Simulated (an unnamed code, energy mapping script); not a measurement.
## CuH2O2 monolayer: energy mapping under LDA+U (1.5 eV)

Aim: the exchange couplings of CuH2O2 monolayer from the energies of a few collinear orders, and the ordering temperature that they give.

Calculated with the unnamed code; LDA with U = 1.5 eV on Cu d, ortho-atomic projectors; plane waves, U on orthogonalised atomic orbitals unless named otherwise, collinear spin, no spin–orbit coupling.

Report form: the programs' logs are mostly left out.

## 1. Starting point

The cell holds 10 atoms: 2 Cu, 4 O and 4 H. Cell: a = 5.244 Å, b = 2.957 Å, c = 20.213 Å, α = 90.0°, β = 90.0°, γ = 92.8°. It derives from CuH2O2. one layer cut from the bulk crystal, unrelaxed, 15 A of vacuum. Vacuum lies along c.

The cell comes from a database of computed structures, and need not be the one that the compound takes in experiment.

A Hubbard U penalises fractional filling of the shell. It raises the cost of virtual hops to the neighbours, so couplings that rest on such hops usually weaken.

## 2. Which atoms carry moments

One run in the crystal's own cell, under LDA with U = 4.8 eV on Cu d, ortho-atomic projectors, shows which elements keep a moment. Transition or f elements with 0.3 μB or more enter the spin model; moments induced on other atoms do not.

Contents of input.yaml:

```yaml
crystal:
  lattice:
    - [5.243995, 0.0, 0.0]
    - [-0.142648, 2.953667, 0.0]
    - [0.0, 0.0, 20.212658]
  atoms:
    - { symbol: Cu, position: [0.715393, 0.4573685, 0.459876], spin: 1.0 }
    - { symbol: O, position: [0.738151, 0.974483, 0.393905] }
    - { symbol: O, position: [0.788375, 0.945907, 0.522977] }
    - { symbol: O, position: [0.288375, 0.445907, 0.477023] }
    - { symbol: Cu, position: [0.215393, 0.9573685, 0.540124], spin: 1.0 }
    - { symbol: H, position: [0.195528, 0.399879, 0.43547] }
    - { symbol: O, position: [0.238151, 0.474483, 0.606095] }
    - { symbol: H, position: [0.071031, 0.463377, 0.628945] }
    - { symbol: H, position: [0.695528, 0.899879, 0.56453] }
    - { symbol: H, position: [0.571031, 0.963377, 0.371055] }
magnetization:
  spin_polarized: true
kpoints:
  mp_grid: { grid: [5, 9, 1] }
hamiltonian:
  xc: lda
  hubbard:
    sites: [{ species: Cu, l: d, u_eff: 4.8 }]
    projectors: ortho-atomic
scf:
  occupations: { method: fermi_dirac, width: 0.05 }
output:
  eigenvalues: true
```

The run is started by

```console
dft run input.yaml --threads 4 --pin off --max-ram 8192MiB --backend cpu --events-out ev --progress --plain --runs-dir out
```

Run time: 40 s. Hardware: 4 threads of Arm Neoverse V1, shared host; peak memory 0.93 GiB; 2.5 min of CPU time.

Spin moment in the sphere by atom:

```
atom  spin moment in the sphere (μB)
 Cu1                           0.619
  O2                           0.089
  O3                           0.063
  O4                           0.063
 Cu5                           0.619
  H6                           0.001
  O7                           0.089
  H8                          -0.001
  H9                           0.001
 H10                          -0.001
```

The run ends ferromagnetic; Cu carries the moments.

## 3. Seed run in the crystal's own cell

A corrected shell can settle in several orbital fillings. One parallel run, with an occupation width a fifth wider than the orders use, therefore is to supply the occupation matrices. All orders start from them.

Changes to input.yaml since step 2:

```diff
@@ -23,6 +23,6 @@
   hubbard:
-    sites: [{ species: Cu, l: d, u_eff: 4.8 }]
+    sites: [{ species: Cu, l: d, u_eff: 1.5 }]
     projectors: ortho-atomic
 scf:
-  occupations: { method: fermi_dirac, width: 0.05 }
+  occupations: { method: fermi_dirac, width: 0.06 }
 output:
```

Run time: 32 s. Hardware: 4 threads; peak memory 0.92 GiB; 2 min of CPU time.

Read from the output:

- final state: ferromagnetic
- electrons in the corrected shells: 9.390, 9.390 e
- largest moment: 0.601 μB

## 4. Run 1 (parallel; cell A, 20 atoms)

Each cell gets its own parallel run on the same mesh, so that most of the mesh error cancels in the differences.

Contents of input.yaml:

```yaml
crystal:
  lattice:
    - [5.101347, 2.953667, 0.0]
    - [-0.285296, 5.907334, 0.0]
    - [0.0, 0.0, 20.212658]
  atoms:
    - { symbol: Cu, position: [0.715393, 0.87098775, 0.459876], spin: 1.0 }
    - { symbol: Cu, position: [0.715393, 0.37098775, 0.459876], spin: 1.0 }
    - { symbol: O, position: [0.738151, 0.118166, 0.393905] }
    - { symbol: O, position: [0.738151, 0.618166, 0.393905] }
    - { symbol: O, position: [0.788375, 0.078766, 0.522977] }
    - { symbol: O, position: [0.788375, 0.578766, 0.522977] }
    - { symbol: O, position: [0.288375, 0.078766, 0.477023] }
    - { symbol: O, position: [0.288375, 0.578766, 0.477023] }
    - { symbol: Cu, position: [0.215393, 0.37098775, 0.540124], spin: 1.0 }
    - { symbol: Cu, position: [0.215393, 0.87098775, 0.540124], spin: 1.0 }
    - { symbol: H, position: [0.195528, 0.1021755, 0.43547] }
    - { symbol: H, position: [0.195528, 0.6021755, 0.43547] }
    - { symbol: O, position: [0.238151, 0.118166, 0.606095] }
    - { symbol: O, position: [0.238151, 0.618166, 0.606095] }
    - { symbol: H, position: [0.071031, 0.196173, 0.628945] }
    - { symbol: H, position: [0.071031, 0.696173, 0.628945] }
    - { symbol: H, position: [0.695528, 0.1021755, 0.56453] }
    - { symbol: H, position: [0.695528, 0.6021755, 0.56453] }
    - { symbol: H, position: [0.571031, 0.196173, 0.371055] }
    - { symbol: H, position: [0.571031, 0.696173, 0.371055] }
magnetization:
  spin_polarized: true
kpoints:
  mp_grid: { grid: [5, 5, 1] }
hamiltonian:
  xc: lda
  hubbard:
    sites:
      - { species: Cu, l: d, u_eff: 1.5 }
      - { site: 0, l: d, u_eff: 1.5, starting_ns: [{ spin: up, occupation_matrix: cu1_major }, { spin: down, occupation_matrix: cu1_minor }] }
      - { site: 1, l: d, u_eff: 1.5, starting_ns: [{ spin: up, occupation_matrix: cu1_major }, { spin: down, occupation_matrix: cu1_minor }] }
      - { site: 8, l: d, u_eff: 1.5, starting_ns: [{ spin: up, occupation_matrix: cu5_major }, { spin: down, occupation_matrix: cu5_minor }] }
      - { site: 9, l: d, u_eff: 1.5, starting_ns: [{ spin: up, occupation_matrix: cu5_major }, { spin: down, occupation_matrix: cu5_minor }] }
    projectors: ortho-atomic
    occupation_matrices:
      cu1_major:
        matrix:
          - [0.995, 0.001, 0.001, 0.004, 0.0]
          - [0.001, 0.997, 0.0, -0.002, 0.0]
          - [0.001, 0.0, 0.993, -0.002, 0.0]
          - [0.004, -0.002, -0.002, 0.987, -0.001]
          - [0.0, 0.0, 0.0, -0.001, 0.997]
      cu1_minor:
        matrix:
          - [0.992, -0.001, 0.019, 0.008, -0.001]
          - [-0.001, 0.995, 0.017, -0.002, -0.001]
          - [0.019, 0.017, 0.46, -0.019, 0.042]
          - [0.008, -0.002, -0.019, 0.979, 0.0]
          - [-0.001, -0.001, 0.042, 0.0, 0.993]
      cu5_major:
        matrix:
          - [0.995, -0.001, -0.001, 0.004, 0.0]
          - [-0.001, 0.997, 0.0, 0.002, 0.0]
          - [-0.001, 0.0, 0.993, 0.002, 0.0]
          - [0.004, 0.002, 0.002, 0.987, -0.001]
          - [0.0, 0.0, 0.0, -0.001, 0.997]
      cu5_minor:
        matrix:
          - [0.992, 0.001, -0.019, 0.008, -0.001]
          - [0.001, 0.995, 0.017, 0.002, 0.001]
          - [-0.019, 0.017, 0.46, 0.019, -0.042]
          - [0.008, 0.002, 0.019, 0.979, 0.0]
          - [-0.001, 0.001, -0.042, 0.0, 0.993]
scf:
  occupations: { method: fermi_dirac, width: 0.05 }
output:
  eigenvalues: true
  write_density: true
  write_potential: true
  elf: true
  volumetric_format: npy
```

Run time: 2 min. Hardware: 4 threads; peak memory 2.5 GiB; 7.8 min of CPU time.

Spin moment in the sphere by atom:

```
atom  spin moment in the sphere (μB)
 Cu1                           0.602
 Cu2                           0.602
  O3                           0.092
  O4                           0.092
  O5                           0.067
  O6                           0.067
  O7                           0.067
  O8                           0.067
 Cu9                           0.602
Cu10                           0.602
 H11                           0.001
 H12                           0.001
 O13                           0.092
 O14                           0.092
 H15                          -0.001
 H16                          -0.001
 H17                           0.001
 H18                           0.001
 H19                          -0.001
 H20                          -0.001
```

The run ends ferromagnetic.

Spin density in the cb plane at fractional x = 0.215, with atoms of Cu and H and O within 0.2 Å of it.

Ten even steps from '0' (0.0 e/Å³) to '9' (1.9 e/Å³), each cell a mean:
```
00000000000000000000000002210000000000000000
00000000000000000000000005930000000000000000
00000000000000000000000004630000000000000000
00000000000000000000000001000000000000000000
00000000000000000000000000000000000000000000
00000000000000000000000000000110000000000000
00000000000000000000000000000110000000000000
00000000000000000000000000000000000000000000
00000000000000000000000002210000000000000000
00000000000000000000000005930000000000000000
00000000000000000000000004630000000000000000
00000000000000000000000001000000000000000000
00000000000000000000000000000000000000000000
00000000000000000000000000000110000000000000
00000000000000000000000000000110000000000000
00000000000000000000000000000000000000000000
```
Columns run along c (16.0 Å, from fractional 0.07 to 0.86 of the cell), rows up along b (5.9 Å). Atoms in or near the plane, at fractional coordinates: Cu at (0.54, 0.37), Cu at (0.54, 0.87), H at (0.44, 0.10), H at (0.44, 0.60), O at (0.61, 0.12), O at (0.61, 0.62).

ELF in the cb plane at fractional x = 0.215, with atoms of Cu and H and O within 0.2 Å of it. It is the smooth field of the valence electrons, not physical close to the nuclei.

Ten even steps from '0' (0.00) to '9' (0.95), each cell a mean:
```
00000000000000123342133113321000000000000000
00000000000000000011377311000000000000000000
00000000000000000111266212210000000000000000
00000000000000012453122146642100000000000000
00000000000000356787311487774200000000000000
00000000000001699878611684675210000000000000
00000000000002799878611586775200000000000000
00000000000001478777311268763100000000000000
00000000000000123342133113321000000000000000
00000000000000000011377311000000000000000000
00000000000000000111266212210000000000000000
00000000000000012453122146642100000000000000
00000000000000356787311487774200000000000000
00000000000001699878611684675210000000000000
00000000000002799878611586775200000000000000
00000000000001478777311268763100000000000000
```
Columns run along c (16.0 Å, from fractional 0.16 to 0.95 of the cell), rows up along b (5.9 Å). Atoms in or near the plane, at fractional coordinates: Cu at (0.54, 0.37), Cu at (0.54, 0.87), H at (0.44, 0.10), H at (0.44, 0.60), O at (0.61, 0.12), O at (0.61, 0.62).

## 5. Compensated +−+− start in cell A (20 atoms)

This order reverses 2 of the 2 neighbours at 2.96 Å, 2 of the 2 neighbours at 3.36 Å and 0 of the 2 neighbours at 3.47 Å, counted for an average magnetic atom.

Changes to input.yaml since step 4:

```diff
@@ -7,3 +7,3 @@
     - { symbol: Cu, position: [0.715393, 0.87098775, 0.459876], spin: 1.0 }
-    - { symbol: Cu, position: [0.715393, 0.37098775, 0.459876], spin: 1.0 }
+    - { symbol: Cu, position: [0.715393, 0.37098775, 0.459876], spin: -1.0 }
     - { symbol: O, position: [0.738151, 0.118166, 0.393905] }
@@ -15,3 +15,3 @@
     - { symbol: Cu, position: [0.215393, 0.37098775, 0.540124], spin: 1.0 }
-    - { symbol: Cu, position: [0.215393, 0.87098775, 0.540124], spin: 1.0 }
+    - { symbol: Cu, position: [0.215393, 0.87098775, 0.540124], spin: -1.0 }
     - { symbol: H, position: [0.195528, 0.1021755, 0.43547] }
@@ -36,5 +36,5 @@
       - { site: 0, l: d, u_eff: 1.5, starting_ns: [{ spin: up, occupation_matrix: cu1_major }, { spin: down, occupation_matrix: cu1_minor }] }
-      - { site: 1, l: d, u_eff: 1.5, starting_ns: [{ spin: up, occupation_matrix: cu1_major }, { spin: down, occupation_matrix: cu1_minor }] }
+      - { site: 1, l: d, u_eff: 1.5, starting_ns: [{ spin: up, occupation_matrix: cu1_minor }, { spin: down, occupation_matrix: cu1_major }] }
       - { site: 8, l: d, u_eff: 1.5, starting_ns: [{ spin: up, occupation_matrix: cu5_major }, { spin: down, occupation_matrix: cu5_minor }] }
-      - { site: 9, l: d, u_eff: 1.5, starting_ns: [{ spin: up, occupation_matrix: cu5_major }, { spin: down, occupation_matrix: cu5_minor }] }
+      - { site: 9, l: d, u_eff: 1.5, starting_ns: [{ spin: up, occupation_matrix: cu5_minor }, { spin: down, occupation_matrix: cu5_major }] }
     projectors: ortho-atomic
```

It took 70 s on 4 threads; peak memory 2.4 GiB; 4.5 min of CPU time.

Spin moment in the sphere by atom:

```
atom  spin moment in the sphere (μB)
 Cu1                           0.587
 Cu2                          -0.587
  O3                           0.003
  O4                          -0.003
  O5                           0.000
  O6                           0.000
  O7                           0.000
  O8                           0.000
 Cu9                           0.587
Cu10                          -0.587
 H11                           0.001
 H12                          -0.001
 O13                          -0.003
 O14                           0.003
 H15                           0.000
 H16                           0.000
 H17                          -0.001
 H18                           0.001
 H19                           0.000
 H20                           0.000
```

The run ends antiferromagnetic, 6.67 meV a magnetic atom above the parallel order of its cell.

Spin density in the cb plane at fractional x = 0.215, with atoms of Cu and H and O within 0.2 Å of it.

Ten even steps from '0' (-1.8 e/Å³) to '9' (1.8 e/Å³), each cell a mean:
```
44555554444445555555555543344555555555544444
44455544444445555555555542034555555555444444
44555554444445555555555542134555555555444444
54455454444455555555554444444455555555555444
55544445555554555555544444544455555555555555
55555444544544555555544445544455555555555555
44455554444445444444455554455544444444444444
45455445544444444444445555555544444444444444
55444445555554444444444456655444444444455555
55544455555554444444444457965444444444555555
55444445555554444444444457865444444444555555
45544545555544444444445555555544444444444555
44455554444445444444455555455544444444444444
44444555455455444444455554455544444444444444
55544445555554555555544445544455555555555555
54544554455555555555554444444455555555555555
```
Columns run along c (16.0 Å, from fractional 0.07 to 0.86 of the cell), rows up along b (5.9 Å). Atoms in or near the plane, at fractional coordinates: Cu at (0.54, 0.37), Cu at (0.54, 0.87), H at (0.44, 0.10), H at (0.44, 0.60), O at (0.61, 0.12), O at (0.61, 0.62).

ELF in the cb plane at fractional x = 0.215, with atoms of Cu and H and O within 0.2 Å of it. It is the smooth field of the valence electrons, not physical close to the nuclei.

Ten even steps from '0' (0.00) to '9' (0.96), each cell a mean:
```
00000000000012333214312332100000000000000000
00000000000000001138721100000000000000000000
00000000000000011126521221000000000000000000
00000000000001344212224664210000000000000000
00000000000035678721158777420000000000000000
00000000000279987851277477520000000000000000
00000000000289987851168677420000000000000000
00000000000158777621137875310000000000000000
00000000000012333214312332100000000000000000
00000000000000001138721100000000000000000000
00000000000000011126521221000000000000000000
00000000000001344212224664210000000000000000
00000000000035678721158777420000000000000000
00000000000279987851277477520000000000000000
00000000000289987851168677420000000000000000
00000000000158777621137875310000000000000000
```
Columns run along c (16.0 Å, from fractional 0.19 to 0.98 of the cell), rows up along b (5.9 Å). Atoms in or near the plane, at fractional coordinates: Cu at (0.54, 0.37), Cu at (0.54, 0.87), H at (0.44, 0.10), H at (0.44, 0.60), O at (0.61, 0.12), O at (0.61, 0.62).

## 6. Compensated +−−+ start in cell A (20 atoms)

This order reverses 2 of the 2 neighbours at 2.96 Å, 0 of the 2 neighbours at 3.36 Å and 2 of the 2 neighbours at 3.47 Å, counted for an average magnetic atom.

Changes to input.yaml since step 5:

```diff
@@ -14,4 +14,4 @@
     - { symbol: O, position: [0.288375, 0.578766, 0.477023] }
-    - { symbol: Cu, position: [0.215393, 0.37098775, 0.540124], spin: 1.0 }
-    - { symbol: Cu, position: [0.215393, 0.87098775, 0.540124], spin: -1.0 }
+    - { symbol: Cu, position: [0.215393, 0.37098775, 0.540124], spin: -1.0 }
+    - { symbol: Cu, position: [0.215393, 0.87098775, 0.540124], spin: 1.0 }
     - { symbol: H, position: [0.195528, 0.1021755, 0.43547] }
@@ -37,4 +37,4 @@
       - { site: 1, l: d, u_eff: 1.5, starting_ns: [{ spin: up, occupation_matrix: cu1_minor }, { spin: down, occupation_matrix: cu1_major }] }
-      - { site: 8, l: d, u_eff: 1.5, starting_ns: [{ spin: up, occupation_matrix: cu5_major }, { spin: down, occupation_matrix: cu5_minor }] }
-      - { site: 9, l: d, u_eff: 1.5, starting_ns: [{ spin: up, occupation_matrix: cu5_minor }, { spin: down, occupation_matrix: cu5_major }] }
+      - { site: 8, l: d, u_eff: 1.5, starting_ns: [{ spin: up, occupation_matrix: cu5_minor }, { spin: down, occupation_matrix: cu5_major }] }
+      - { site: 9, l: d, u_eff: 1.5, starting_ns: [{ spin: up, occupation_matrix: cu5_major }, { spin: down, occupation_matrix: cu5_minor }] }
     projectors: ortho-atomic
@@ -73,5 +73 @@
   eigenvalues: true
-  write_density: true
-  write_potential: true
-  elf: true
-  volumetric_format: npy
```

Elapsed: 60 s, on 4 threads; peak memory 2 GiB.

The run ends antiferromagnetic, 7.58 meV a magnetic atom above the parallel order of its cell.

(Continued in part 2 of 2.)

[Logs and program files are shortened in this print: banners, set-up blocks, solver, clock and traceback lines can be left out without a mark of their own.]

[Logs are printed without paths, hosts, clocks, repeated set-up lines and the standing remarks that a program may print on its own settings, such as how far it seeks lower states.]

[Hosts, paths, dates, database ids (printed as entryN), source tags and the programs' standing remarks are cut or masked in the printed files.]

[Where a cell is said to come from a database of computed structures, the database is the Materials Project.]
